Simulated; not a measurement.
# Direct or indirect: SiS2 sheet (P-3m1)

```xyz
3
Lattice="3.3008 0.0000 0.0000 -1.6504 2.8586 0.0000 0.0000 0.0000 17.6500" Properties=species:S:1:pos:R:3 pbc="T T T"
S     1.6504    0.9529   10.1484
S     0.0000    1.9057    7.5016
Si    0.0000    0.0000    8.8250
```

Method: PBE, independent particles, without spin-orbit coupling, line width 0.05 eV (Gaussian). The band structure gives a fundamental gap of 1.40 eV. The spectrum of vertical transitions near the edge:

```json
{"E (eV)": "0.90", "absorbance (%), E ∥ xy": "0.00"}
{"E (eV)": "1.02", "absorbance (%), E ∥ xy": "0.00"}
{"E (eV)": "1.14", "absorbance (%), E ∥ xy": "0.00"}
{"E (eV)": "1.26", "absorbance (%), E ∥ xy": "0.00"}
{"E (eV)": "1.38", "absorbance (%), E ∥ xy": "0.00"}
{"E (eV)": "1.50", "absorbance (%), E ∥ xy": "0.00"}
{"E (eV)": "1.62", "absorbance (%), E ∥ xy": "0.00"}
{"E (eV)": "1.74", "absorbance (%), E ∥ xy": "0.00"}
{"E (eV)": "1.86", "absorbance (%), E ∥ xy": "0.00"}
{"E (eV)": "1.98", "absorbance (%), E ∥ xy": "0.02"}
{"E (eV)": "2.10", "absorbance (%), E ∥ xy": "0.14"}
{"E (eV)": "2.22", "absorbance (%), E ∥ xy": "0.25"}
{"E (eV)": "2.34", "absorbance (%), E ∥ xy": "0.34"}
{"E (eV)": "2.46", "absorbance (%), E ∥ xy": "0.73"}
{"E (eV)": "2.58", "absorbance (%), E ∥ xy": "1.16"}
{"E (eV)": "2.70", "absorbance (%), E ∥ xy": "1.32"}
{"E (eV)": "2.82", "absorbance (%), E ∥ xy": "1.38"}
{"E (eV)": "2.94", "absorbance (%), E ∥ xy": "1.40"}
{"E (eV)": "3.06", "absorbance (%), E ∥ xy": "1.39"}
{"E (eV)": "3.18", "absorbance (%), E ∥ xy": "1.37"}
{"E (eV)": "3.30", "absorbance (%), E ∥ xy": "1.36"}
{"E (eV)": "3.42", "absorbance (%), E ∥ xy": "1.37"}
{"E (eV)": "3.54", "absorbance (%), E ∥ xy": "1.41"}
{"E (eV)": "3.66", "absorbance (%), E ∥ xy": "1.53"}
```

Q: Is the gap direct or indirect, and about where do vertical transitions set in?

A: Indirect, by the band path, whose least direct gap is 1.99 eV. The curves fit this: they stay near zero above 1.40 eV and rise only from about 2.0 eV, though a forbidden direct transition would look alike. Lines are broadened by 0.05 eV, which spreads the edge, and phonons, which would give weak absorption from the fundamental gap up, are left out. Along the first axis the transitions at the gap are weak, so the curve there climbs slowly.

Cells made by substitution are models, which may or may not match a known phase.

Run times and hardware (PBE, SiS2, 3 atoms, k-mesh 9×9×1, cutoff 420 eV), all on 4 threads of Intel Xeon Platinum 8559C (Emerald Rapids), shared host:

| run | dense mesh | wall time |
| --- | --- | --- |
| cell relaxation | – | 3.5 s |
| SCF and bands | – | 1 s |
| SCF and optical response | 18×18×1 | 5.8 s |

[Logs are printed without paths, hosts, clocks, repeated set-up lines and the standing remarks that a program may print on its own settings, such as how far it seeks lower states.]
